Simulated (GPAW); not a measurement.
# GaP (F-43m): refractive index against wavelength

The refractive index of GaP (F-43m) below the direct gap (1.89 eV on the mesh) is read from one computed spectrum, n = √(Re ε).

Cell: a, b, c = 3.854, 3.854, 3.854 Å (primitive vectors), 2 atoms.

Method: GPAW 26.7.0, PBE, RPA, k-mesh 11×11×11, local fields up to 50 eV, Lorentzian half width 0.15 eV.

Launch of the response step: `OMP_NUM_THREADS=1 python df.py`. The run took 17 s, its band step included, on 1 thread of Intel(R) Xeon(R) Platinum 8375C CPU @ 2.90GHz (Ice Lake), with other jobs on the host.

| wavelength (nm) | photon energy E (eV) | n |
| --- | --- | --- |
| 3000 | 0.413 | 3.1330 |
| 2000 | 0.620 | 3.1522 |
| 1550 | 0.800 | 3.1760 |
| 1310 | 0.946 | 3.2011 |
| 1064 | 1.165 | ? |

In the single-oscillator model n² − 1 = E₀E_d/(E₀² − E²), so 1/(n² − 1) = E₀/E_d − E²/(E₀E_d) is linear in E².

Working, on the rows shown:

| x = E² (eV²) | y = 1/(n² − 1) |
| --- | --- |
| 0.170801 | 0.113434 |
| 0.384302 | 0.111902 |
| 0.639837 | 0.110048 |
| 0.895757 | 0.108143 |

Means: x̄ = 0.52267, ȳ = 0.11088. Σ(x − x̄)(y − ȳ) = -0.002159, Σ(x − x̄)² = 0.2959. Slope = -0.002159 / 0.2959 = -0.007297; intercept = ȳ − slope · x̄ = 0.1147. Turned back into n, the line misses the rows shown by at most 0.00027.

What does the fit predict for the withheld row, and how well does it do?

At x = 1.3578 the line gives y = 0.10479, that is 3.2470. The run gave 3.2495, so the extrapolation is off by 0.0025, 2 % of the range in the table.

Refitted with all rows, the slope is -0.007435 and the intercept 0.11476. These give E₀ = √(intercept/−slope) = 3.93 eV and E_d = E₀/intercept = 34.2 eV; E₀ is 2.1 times the direct gap. The electronic limit at long wavelengths, without lattice vibrations, is n = √(1 + 1/intercept) = 3.117. Excitons are left out; PBE gaps are as a rule too small. The values come from a sum over the points of one k-mesh and carry its error, which grows as the direct gap shrinks. Spin-orbit coupling is left out.
